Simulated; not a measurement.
# ThAs (Fm-3m) as a conductor: channels at the Fermi level

Wanted: the ballistic conductance of ThAs (Fm-3m) along low-index directions, as a figure of merit for narrow wires.

Method: plane-wave DFT, PBEsol, PAW files; ballistic transport by layer matching (Landauer), zero bias.

## (1) Set-up

It takes space group Fm-3m (No. 225, cubic). The conventional cell has a = 6.014 Å, b = 6.014 Å, c = 6.014 Å, α = 90.00°, β = 90.00°, γ = 90.00°. Nearest to Th lie 6 As at 3.01 Å. Nearest to As lie 6 Th at 3.01 Å. Farther neighbours are not listed.

## (2) Ground state

A single point of the primitive cell comes first: the pressure and the density of states show where the cell and the Fermi level stand, and the states by energy give velocity sums over the whole Fermi surface.

Input file input.yaml:

```yaml
crystal:
  lattice:
    - [0.0, 3.0068523739, 3.0068523739]
    - [3.0068523739, 0.0, 3.0068523739]
    - [3.0068523739, 3.0068523739, 0.0]
  atoms:
    - { symbol: Th, position: [0.5, 0.5, 0.5] }
    - { symbol: As, position: [0.0, 0.0, 0.0] }
hamiltonian:
  xc: pbesol
scf:
  occupations: { method: methfessel_paxton, width: 0.1 }
kpoints:
  mp_grid: { grid: [12, 12, 12] }
output:
  states_by_energy: { minimum_broadening: 0.025 }
  dos: { projected: false, e_range: [-8, 6], de: 0.05 }
  forces: true
  stress: true
  write_potential: true
  write_density: true
  volumetric_format: npy
  elf: true
```

Run with:

```
dft run input.yaml --threads 4 --pin off --max-ram 8192MiB --backend cpu --events-out ev --progress --plain --runs-dir out
```

Numbers of over 12 decimals in the logs are rounded to 6 here.

Log:

```text
Engine: dft, x86_64-unknown-linux-gnu
Pseudopotentials: kind: paw
Pseudopotential: Th, paw, valence charge 12, recommended cutoff 420 eV (normal), Th.paw
Pseudopotential: As, paw, valence charge 15, recommended cutoff 420 eV (normal), As.paw
Functional definition: PBEsol
  exchange = pbesol_x
  correlation = pbesol_c
Crystal: 2 atoms, lattice volume = 54.371 Å³
Basis set: ecut = 420 eV, 1067 PW (Γ), exchange–correlation on 60×60×60 points (8 copies of the dense FFT grid, shifted against one another)
Bands: 18, of which v1, the nominal top of the filled ones, is band 14 counted from 1 (13 counted from 0)
Symmetry: 48 space group operations
Space group: Fm-3m (ITA 225), of the structure as read, at distance tolerance 3.8e-5 Å
k-points: 72 of 1728
Non-local potential: Th, projectors of the file, l = 0: 3, l = 1: 2, l = 2: 2, l = 3: 3
Non-local potential: As, projectors of the file, l = 0: 2, l = 1: 2, l = 2: 3, l = 3: 1
PAW form: soft (Blöchl's): semilocal exchange-correlation on the pseudo side does not see the compensation charge
PAW frozen core: Th, regenerated for the run's functional, and the local potential with it (the file was generated under x = pbe(κ = 0.804, μ = 0.219515), c = pbe(β = 0.066725))
PAW frozen core: As, regenerated for the run's functional, and the local potential with it (the file was generated under x = pbe(κ = 0.804, μ = 0.219515), c = pbe(β = 0.066725))
PAW one-centre angular grid: Th, 590 points (default); XC on 64 Gauss nodes
PAW one-centre angular grid: As, 590 points (default); XC on 64 Gauss nodes
Initial density: superposition of atomic densities (neutral atoms: chi_scale 0, normalization atom), corrected by the library's trained network
Initial wavefunctions: pseudopotential atomic-orbital guess
Functional: x = pbesol(κ = 0.804, μ = 0.123457), c = pbesol(β = 0.046)
SCF iter   1: F=—  HF=-17871.909272 eV  |F-HF|=—  |Δ(HF+E_count)|=         —  Δρ=1.68e-3  dr2=1.60e-3  ethr=1.77e-3  ⟨swp⟩=4.1  Hψ=5165  notcnv=0
preconditioner: auto → Kerker (q_TF=auto, 2.428 Å⁻¹)  [metal: Δε(μ)=0.016 eV  Ē_g=11.208 eV  σ=0.100 eV  W_gap=0.13  n_scr=14 (ndim 8)  ℏωp=19.5 eV  f_vac=0.000  D(μ)=1.19/eV (n_scr^D=8)]
SCF iter   2: F=—  HF=-17871.908920 eV  |F-HF|=—  |Δ(HF+E_count)|=   3.52e-4  S|Δr|=    0.00e0  Δρ=9.22e-4  dr2=3.63e-4  ethr=5.91e-6  ⟨swp⟩=2.0  Hψ=2854  notcnv=0
SCF iter   3: F=—  HF=-17871.908938 eV  |F-HF|=—  |Δ(HF+E_count)|=   1.76e-5  S|Δr|=    0.00e0  Δρ=3.30e-4  dr2=5.63e-5  ethr=1.34e-6  ⟨swp⟩=2.0  Hψ=1556  notcnv=0
SCF iter   4: F=—  HF=-17871.908935 eV  |F-HF|=—  |Δ(HF+E_count)|=   2.81e-6  S|Δr|=    0.00e0  Δρ=5.85e-5  dr2=2.39e-6  ethr=2.09e-7  ⟨swp⟩=2.9  Hψ=2239  notcnv=0
SCF iter   5: F=—  HF=-17871.908934 eV  |F-HF|=—  |Δ(HF+E_count)|=   3.93e-7  S|Δr|=    0.00e0  Δρ=2.54e-5  dr2=3.34e-7  ethr=8.86e-9  ⟨swp⟩=2.0  Hψ=2189  notcnv=0
SCF iter   6: F=-17871.908934 eV  HF=-17871.908934 eV  |F-HF|=2.91e-9  |Δ(HF+E_count)|=   3.66e-7  S|Δr|=    0.00e0  Δρ=9.24e-6  dr2=4.74e-8  ethr=3.70e-10  ⟨swp⟩=10.5  Hψ=9795  notcnv=0
SCF 1 converged in 6 iterations: F = -17871.908934 eV  dr2 = 4.74e-8
  greatest PAW one-centre occupation: 0.999 electrons in one spin orbital (limit 2), on the As atom at site 1 (counted from 0), in its partial waves of l = 2
NSCF: frozen V_eff on 8 k-points
SCF converged after 6 iterations
Stability not checked: this state was not tested for a lower state beside it, because cold or Methfessel-Paxton smearing, or corrected tetrahedra, fill the levels in a way that the test cannot read (fill_not_monotonic; see scf.lower_state_search)
Free energy (F): -17871.908934 eV
Harris-Foulkes:  -17871.908934 eV  (|F-HF|=2.91e-9)
Internal energy: -17871.908537 eV  (E = F + TS)
E sigma→0 (E₀):  -17871.908835 eV
Entropy (-TS):   -0.000397 eV (-0.199 meV/atom)
Fermi energy:    13.468889 eV
--- Per-component energies (eV) ---
  E_band       = -215.008343
  E_kinetic    = 328.704957
  E_local      = -2170.917533  (includes V_loc(G=0)·N_el)
  E_nonlocal   = -508.421202
  E_hartree    = 1105.255433
  E_xc         = -465.311913
  E_vxc        = -257.910760  (∫ρ·V_xc dr)
  E_paw        = -13667.141386  (= ΣΔE_a)
  E_vpaw       = 183.026685  (= ΣTr[D̂ρ^β])
  E_aug_tail   = 0.000007  (compensation charges beyond the density's cutoff)
  E_ewald      = -2495.180657
  E_core_change = 1.103757  (= ΣΔE_core)
  E_smearing   = -0.000397  (= −TS)
  E_closure    = -0.000000  (closes the sum)
  Σ components = -17871.908934   (vs F -17871.908934, Δ=0.00e0)
--- Forces (eV/Å), atoms counted from 1 ---
  atom   1  Th     0.00000000    -0.00000000    -0.00000000
  atom   2  As     0.00000000     0.00000000    -0.00000000
  max |Σ_I F_I| component: 1.10e-29 eV/Å
--- Stress (GPa, compression-positive) ---
       -3.533639      -0.000000       0.000000
       -0.000000      -3.533639       0.000000
        0.000000      -0.000000      -3.533639
  P = ⅓ Tr σ = -3.5336 GPa (-35.336 kbar)
--- Band table (eV; the first three rows and the last of 72) ---
  k-point 0: bands = [... 10 lower, 11.9033, 11.9033, 11.9033, 13.5904, 13.5904, 13.5904, 14.5007, 14.7266]
  k-point 1: bands = [... 10 lower, 11.5001, 11.6999, 11.6999, 13.5185, 13.6839, 13.6839, 14.7184, 14.8724]
  k-point 2: bands = [... 10 lower, 10.6675, 11.2614, 11.2614, 13.4513, 13.9245, 13.9245, 15.0922, 15.1301]
  k-point 71: bands = [... 10 lower, 9.9450, 11.0661, 11.0661, 13.9950, 13.9950, 15.2382, 15.2382, 15.3944]
```

Elapsed: 32 s, on 4 threads of Intel Xeon Platinum 8559C (Emerald Rapids), shared host; peak memory 1 GiB; 1.9 min of CPU time.

Numbers from this step:

```yaml
free_energy: -17871.9089 eV
energy_at_zero_smearing: -17871.9088 eV
fermi_energy: 13.47 eV
pressure: -3.534 GPa
```

The density of states has structure finer than the step of the table below, so its rows give means over 0.5 eV, whole bins alone (the curve runs from -8 to 1.35 eV). Peaks (eV: height): -2.45: 6.09.

Cut short of the highest computed levels, where the bands run out. Table of density of states by energy, zero at the Fermi level; means over each step:

energy (eV), density of states (states/eV a cell) and a bar:
```
     -5.5       0.00 
     -5.0       0.20 #
     -4.5       0.97 #######
     -4.0       1.38 ##########
     -3.5       0.95 #######
     -3.0       2.89 #####################
     -2.5       4.08 ##############################
     -2.0       1.47 ###########
     -1.5       0.17 #
     -1.0       0.45 ###
     -0.5       0.82 ######
      0.0       1.34 ##########
      0.5       1.72 #############
      1.0       2.68 ####################
```

Valence density in the ac plane of the conventional cell at fractional y = 0.000, with atoms of Th and As within 0.2 Å of it. It is the smooth field of the valence electrons, not physical close to the nuclei.

Values in e/Å³, 9 rows by 16 columns, each cell a mean:
```
11  3  1  0  0  1  1  1  1  1  1  0  0  0  2  8
 0  0  0  0  0  0  0  1  1  1  0  0  0  0  0  0
 0  0  0  0  0  0  0  0  0  0  0  0  0  0  0  0
 1  1  1  0  0  0  1  4  5  2  1  0  0  1  1  1
 1  1  1  0  0  1  3 15 22  7  1  0  0  1  1  1
 1  1  1  0  0  0  1  2  2  1  0  0  0  0  1  1
 0  0  0  0  0  0  0  0  0  0  0  0  0  0  0  0
 1  1  0  0  0  0  1  1  1  1  0  0  0  0  0  1
18  5  1  0  0  1  1  1  1  1  1  0  0  0  2 12
```
Columns run along a (6.0 Å), rows up along c (6.0 Å), edges of the conventional cell, whose origin can differ from the input's. Atoms in or near the plane, at fractional coordinates: Th at (0.50, 0.00), Th at (0.00, 0.50), As at (0.00, 0.00), As at (0.50, 0.50).

Electrostatic potential energy in the ac plane of the conventional cell at fractional y = 0.000, with atoms of Th and As within 0.2 Å of it. With pseudopotentials it is smooth inside the atoms' cores, unlike the true potential.

Ten even steps from '0' (-78 eV) to '9' (25 eV), each cell a mean:
```
98788741002688779
77888863224788877
78898876567889887
88899888888889988
88889988888998888
66788988778898876
23688887777888742
01478878997788620
00478879997788520
02578877987888631
45788887778888764
77889988888998887
88899988888899888
88899887778889988
77888875446788887
87788752013688878
98788740002688779
```
Columns run along a (6.0 Å; values clipped at the 3rd and 97th percentile), rows up along c (6.0 Å), edges of the conventional cell, whose origin can differ from the input's. Atoms in or near the plane, at fractional coordinates: Th at (0.50, 0.00), Th at (0.00, 0.50), As at (0.00, 0.00), As at (0.50, 0.50).

ELF in the ac plane of the conventional cell at fractional y = 0.000, with atoms of Th and As within 0.2 Å of it. It is the smooth field of the valence electrons, not physical close to the nuclei.

Ten even steps from '_' (0.03) to '@' (0.77), each cell a mean:
```
::++%%##--++@@**..::@@%%--++%%**--
**##%%##--==%%@@%%@@@@**::++%%%%**
%%%%%%**::..==##%%%%**::..==##%%%%
++++==--....::--==--::....::==++++
==--::....--==++++++++==::....::--
%%##==..::**%%%%%%%%%%##==..::**%%
%%@@%%----##%%##**##%%%%++::**@@@@
..**@@++--##%%++::--##%%++--%%@@::
__==@@**--##%%==::::**%%++==%%%%..
==%%@@==--##%%**==++##%%++--##@@**
@@@@**::::**%%%%%%%%%%%%==::==%%@@
**++::..::++**########**--....==++
----::::..::::--------::....::----
####**==::..::==**++--....--**####
%%%%%%**::::**@@@@@@%%==::==%%%%%%
==**%%##--++@@%%==**@@##--++%%##++
::==%%##--**@@==__..%%%%==++%%**::
```
Columns run along a (6.0 Å), rows up along c (6.0 Å), edges of the conventional cell, whose origin can differ from the input's. Atoms in or near the plane, at fractional coordinates: Th at (0.50, 0.00), Th at (0.00, 0.50), As at (0.00, 0.00), As at (0.50, 0.50).

The pressure of -3.5 GPa shows that this functional would shrink the cell, by an amount that the stiffness sets; the lattice is kept as given.

## (3) Current along the normal of (100)

The cell is set up so that its first two vectors span the (100) plane. A perfect crystal passes every channel, so the count of right-moving states at the Fermi level is the result. The mesh across the current, 18×18, is finer than the density's, because channels open and close sharply across the zone. Energies from -0.27 to 0.27 eV in steps of 0.036 eV cover the slope of the Fermi function at 300 K, so the program can form a conductance.

System of this step: ThAs. The structure is cubic, space group Fm-3m (No. 225). The conventional cell has a = 6.014 Å, b = 6.014 Å, c = 6.014 Å, α = 90.00°, β = 90.00°, γ = 90.00°. Nearest to As lie 6 Th at 3.01 Å. Nearest to Th lie 6 As at 3.01 Å. built on the (1 0 0) plane. Farther neighbours are not listed.

Input file input.yaml:

```yaml
crystal:
  lattice:
    - [4.2523314072, 0.0, 0.0]
    - [0.0, 4.2523314072, 0.0]
    - [0.0, 0.0, 6.0137047478]
  atoms:
    - { symbol: As, position: [0.0, 0.0, 0.0] }
    - { symbol: Th, position: [0.5, 0.5, 0.0] }
    - { symbol: Th, position: [0.0, 0.0, 0.5] }
    - { symbol: As, position: [0.5, 0.5, 0.5] }
hamiltonian:
  xc: pbesol
scf:
  occupations: { method: methfessel_paxton, width: 0.1 }
kpoints:
  mp_grid: { grid: [9, 9, 7] }
output:
  transmission:
    leads: [[0, 0]]
    kmesh: [18, 18]
    e_range: [-0.27, 0.27]
    de: 0.036
```

Log:

```text
[...]
Crystal: 4 atoms, lattice volume = 108.742 Å³
Basis set: ecut = 420 eV, 2101 PW (Γ)
Bands: 33, of which v1, the nominal top of the filled ones, is band 27 counted from 1 (26 counted from 0)
Symmetry: 32 space group operations
[...]
k-points: 60 of 567
[...]
SCF iter   1: F=—  HF=-35743.822601 eV  |F-HF|=—  |Δ(HF+E_count)|=         —  Δρ=1.65e-3  dr2=2.98e-3  ethr=1.77e-3  ⟨swp⟩=5.2  Hψ=7568  notcnv=0
[...]
SCF iter   6: F=-35743.819600 eV  HF=-35743.819600 eV  |F-HF|=8.07e-9  |Δ(HF+E_count)|=   6.88e-8  S|Δr|=    0.00e0  Δρ=3.96e-6  dr2=1.68e-8  ethr=1.85e-10  ⟨swp⟩=8.8  Hψ=6345  notcnv=0
SCF 1 converged in 6 iterations: F = -35743.819600 eV  dr2 = 1.68e-8
[...]
transmission: 72 of 660 steps passed
transmission: 132 of 660 steps passed
[...]
transmission: 660 of 660 steps passed
SCF converged after 6 iterations
[...]
Free energy (F): -35743.819600 eV
[...]
Internal energy: -35743.817631 eV  (E = F + TS)
E sigma→0 (E₀):  -35743.819108 eV
Entropy (-TS):   -0.001970 eV (-0.492 meV/atom)
Fermi energy:    13.456341 eV
[...]
--- Band table (eV; the first three rows and the last of 60) ---
  k-point 0: bands = [... 23 lower, 11.8856, 11.9031, 11.9049, 11.9049, 13.5893, 13.5893, 13.5927, 14.5008, ... 2 higher]
  k-point 1: bands = [... 23 lower, 11.8343, 11.8343, 11.8496, 11.8496, 13.3471, 13.7782, 13.7782, 14.7014, ... 2 higher]
  k-point 2: bands = [... 23 lower, 11.7163, 11.7644, 11.7644, 11.7871, 12.8996, 14.2104, 14.2104, 14.8012, ... 2 higher]
  k-point 59: bands = [... 23 lower, 10.9973, 11.0481, 11.0871, 13.6420, 13.6593, 14.3211, 14.3233, 15.1741, ... 2 higher]
--- Transmission ---
  basis      : 161 plane waves across, 12 finite elements along
  points     : 55, standing for a mesh of 18 x 18
  filling    : by the input's occupations and mesh, since the crystals that have channels conduct as metals do. If one of these is a semiconductor, that mesh has misplaced its level
  energies   : 16 from -0.270000 to 0.270000 eV about the Fermi level, 0.036000 eV apart; the leads are filled to 0.000000 eV, and channels, transmission and decay are at 0.018000 eV
  crystal 0  : As2Th2, at the sites [0, 0], period 6.0137 Å: whole cells are its period
    offset         : up to 0.0000 Å between an atom of the period and one for which it stands
    filled         : 6.6 meV over the level at which it is neutral
    channels       : 1.305556e0 a spin
    conductance    : 5.5542e14 S/m² at 300 K; may be off by some 0.0 % by where its bands' edges are placed, 6.2 % from the k-mesh, 0.2 % from the distance to neutral
    slowest decay  : 0.0195 /Å at (0.1111, 0.1111)
```

Wall time 2.2 min (4 threads); peak memory 0.63 GiB.

This step gave:

```yaml
free_energy: -35743.8196 eV
energy_at_zero_smearing: -35743.8191 eV
fermi_energy: 13.46 eV
cell_area: 18.08 Å²
ballistic_conductance_of_the_lead: 5.55e14 S/m²
estimated_errors_of_the_lead_s_conductance: 0, 6.2, 0.2 % (band edges, k-mesh, distance from neutral)
lead_conductance_per_cell: 1.296 G₀
```

Per spin. Table of open channels, zone mean, lead by energy, zero at the Fermi level:

```csv
energy (eV),"open channels, zone mean, lead"
-0.270,1.06
-0.234,1.15
-0.198,1.17
-0.162,1.22
-0.126,1.27
-0.090,1.27
-0.054,1.27
-0.018,1.40
0.018,1.31
0.054,1.22
0.090,1.18
0.126,1.19
0.162,1.23
0.198,1.22
0.234,1.16
0.270,1.23
```

Open channels over k1 and k2. At -0.0180 eV from the Fermi level (the log's summary may quote the solved energy on the other side of it).

Values, 12 rows by 16 columns, each cell a mean:
```
2.00 2.00 2.00 2.00 1.81 1.22 1.00 0.11 0.00 0.22 1.00 1.30 1.85 2.00 2.00 2.00
2.00 2.00 2.00 2.30 1.74 1.00 1.00 0.70 0.07 0.74 1.00 1.00 1.93 2.22 2.00 2.00
2.00 1.93 1.89 1.74 1.00 1.00 1.26 1.93 1.70 1.85 1.22 1.00 1.00 1.89 1.81 1.96
1.93 1.26 1.00 1.00 1.00 1.44 1.93 2.00 1.70 2.00 1.89 1.37 1.00 1.00 1.00 1.30
0.07 0.67 0.78 1.15 1.70 2.00 2.00 2.00 1.11 2.00 2.00 2.00 1.63 1.11 0.74 0.67
0.00 0.00 0.11 0.78 2.07 1.78 1.33 1.33 1.04 1.33 1.33 1.93 1.93 0.67 0.07 0.00
0.04 0.33 0.56 1.30 1.85 2.00 2.00 2.00 1.11 2.00 2.00 2.00 1.81 1.22 0.48 0.33
1.30 1.00 1.00 1.00 1.19 1.78 2.00 2.00 1.11 2.00 2.00 1.70 1.15 1.00 1.00 1.00
2.00 1.85 1.44 1.37 1.00 1.00 1.52 1.96 2.30 1.93 1.44 1.00 1.00 1.44 1.41 1.93
2.00 2.00 2.11 2.33 1.59 1.00 1.00 1.30 0.44 1.26 1.00 1.00 1.74 2.33 2.07 2.00
2.00 2.00 2.00 2.00 1.63 1.11 1.00 0.11 0.00 0.22 1.00 1.15 1.70 2.00 2.00 2.00
2.00 2.00 2.00 2.00 2.00 1.78 0.63 0.04 0.00 0.07 0.78 1.81 2.00 2.00 2.00 2.00
```
Columns: k1 (b1) from -0.5 to 0.444; rows upwards: k2 (b2) from -0.5 to 0.444.

K parallel (0, 0); listed up to 1.5 Å⁻¹. Im kz of the slowest decaying states against energy, zero at the Fermi level:

| energy (eV) | decay 1 (Å⁻¹) | decay 2 (Å⁻¹) | decay 3 (Å⁻¹) | decay 4 (Å⁻¹) |
| --- | --- | --- | --- | --- |
| -0.270 | 0.147 | 0.190 | 0.232 | 0.560 |
| -0.234 | 0.148 | 0.183 | 0.233 | 0.564 |
| -0.198 | 0.148 | 0.176 | 0.234 | 0.568 |
| -0.162 | 0.149 | 0.167 | 0.235 | 0.571 |
| -0.126 | 0.149 | 0.158 | 0.236 | 0.575 |
| -0.090 | 0.148 | 0.149 | 0.237 | 0.578 |
| -0.054 | 0.137 | 0.150 | 0.238 | 0.581 |
| -0.018 | 0.124 | 0.150 | 0.238 | 0.585 |
| 0.018 | 0.109 | 0.150 | 0.239 | 0.588 |
| 0.054 | 0.0909 | 0.150 | 0.240 | 0.591 |
| 0.090 | 0.0675 | 0.150 | 0.240 | 0.594 |
| 0.126 | 0.0271 | 0.149 | 0.241 | 0.597 |
| 0.162 | 0.0424 | 0.149 | 0.242 | 0.600 |
| 0.198 | 0.0644 | 0.149 | 0.242 | 0.603 |
| 0.234 | 0.0794 | 0.148 | 0.243 | 0.606 |
| 0.270 | 0.0910 | 0.148 | 0.243 | 0.608 |

The program's largest error estimate for it is 6.2 %, from the k-mesh.

By hand: G/A = G0 N/A = 7.748×10⁻⁵ S × 1.296 / 18.08×10⁻²⁰ m² = 0.555×10¹⁵ S/m², with N the thermal mean of the channels per spin.

(Continued in part 2 of 2.)

[Logs are printed without paths, hosts, clocks, repeated set-up lines and the standing remarks that a program may print on its own settings, such as how far it seeks lower states.]

[Hosts, paths, dates, database ids (printed as entryN), source tags and the programs' standing remarks are cut or masked in the printed files.]
